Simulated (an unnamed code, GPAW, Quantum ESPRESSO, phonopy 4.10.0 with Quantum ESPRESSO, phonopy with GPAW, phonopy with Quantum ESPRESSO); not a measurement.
The vibrational modes at Γ computed for FeO (Wuestite), space group Fm-3m.

Computed with phonopy 4.10.0 with Quantum ESPRESSO 7.5: DFT PBE, scalar-relativistic, plane waves, PseudoDojo norm-conserving pseudopotentials, collinear spin. Settings: X PBE, P PseudoDojo norm-conserving, cutoff 82 Ry, smearing width 0.00735 Ry, 16×16×16 k-mesh, own relaxed cell on, 1×1×1 supercell, displacement 0.03 Å, n displaced cells 2, starting moments 4.17 0.38 μB.

The database entry behind the starting cell differs from later determinations by our own check (inexact against later determinations), so it need not match the best structure at ambient conditions.

No LO-TO term; unit eigenvectors of the mass-weighted matrix. Modes at Γ, with each element's share of the kinetic energy:

```csv
mode,frequency (cm⁻¹),Fe %,O %
1,0.0,78,22
2,0.0,78,22
3,0.0,78,22
4,262.2,22,78
5,262.2,22,78
6,262.2,22,78
```

Displacements in mode 4 (262.2 cm⁻¹), the largest set to 1:
```
Fe1  0.00  0.00 -0.29
O2   0.00  0.00  1.00
```

Describe the result.

2 atoms give 6 modes, of which three are translations at zero and 3 are optical. In the optical mode the centre of mass rests, so O takes the share M(Fe)/(M(O) + M(Fe)) = 78 % of the kinetic energy. The highest mode in this list at Γ, 262.2 cm⁻¹, is mostly motion of O (78 % of the kinetic energy).

Cost of the run (Quantum ESPRESSO, forces on displaced supercells, PBE, spin-polarised, FeO, 2 atoms, k-mesh 16×16×16, supercell 1×1×1): 5.4 min of wall time on 4 threads of Arm Neoverse V1, shared host.

[Host names and launcher messages were left out of these logs when they were recorded.]

[Logs are printed without paths, hosts, clocks, repeated set-up lines and the standing remarks that a program may print on its own settings, such as how far it seeks lower states.]

[Hosts, paths, dates, database ids (printed as entryN), source tags and the programs' standing remarks are cut or masked in the printed files.]
